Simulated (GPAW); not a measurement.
CdBr2 (R-3m), treated twice.

The database entry behind the starting cell has ideal inner coordinates that were not refined, so it need not match the best structure at ambient conditions.

```
Cd Br
1.0
     1.97500    1.14027    6.22333
    -1.97500    1.14027    6.22333
     0.00000   -2.28053    6.22333
Cd Br
1 2
Direct
  0.00000 0.00000 0.00000
  0.25000 0.25000 0.25000
  0.75000 0.75000 0.75000
```

The cell and positions come from the Crystallography Open Database and are kept as given unless a step says otherwise.

The first (GPAW, G0W0 on LDA, PAW, 4×4×4 mesh, 88 bands, screening to 60 eV, Godby-Needs plasmon pole) moved the gap on the mesh from 2.58 eV to 4.31 eV.

What gap does the second give (GPAW, one-shot HSE06 on LDA, PAW, 4×4×4 mesh, static)?

3.99 eV, that is −0.32 eV from the first. A hybrid holds a fixed share of exchange, and no screening is computed.

Wall times in the study that this comes from, which may hold more runs than are used here (GPAW, CdBr2, 3 atoms, cutoff 450 eV), all on 4 MPI ranks of Arm Neoverse V1, shared host:

| run | level | k-mesh | bands | screening cutoff | frequencies | wall time |
| --- | --- | --- | --- | --- | --- | --- |
| SCF | LDA | 8×8×8 | – | – | – | 30 s |
| states at fixed density | LDA | 4×4×4 | 200 | – | – | 42 s |
| G0W0 | LDA | 4×4×4 | 88 | 60 eV | plasmon pole | 2 min |
| hybrid levels | HSE06 on LDA | 4×4×4 | – | – | – | 5.3 s |

Each time is that of one step. Some steps read the files of earlier runs, which need not all be listed here.

[Paths, hosts, dates, memory and timing lines, banners, echoed tables and standing remarks are left out of the program output.]

[Logs are printed without paths, hosts, clocks, repeated set-up lines and the standing remarks that a program may print on its own settings, such as how far it seeks lower states.]

[Runs of the session that timed out or met a known fault of the program may be left out.]

[Hosts, paths, dates, database ids (printed as entryN), source tags and the programs' standing remarks are cut or masked in the printed files.]
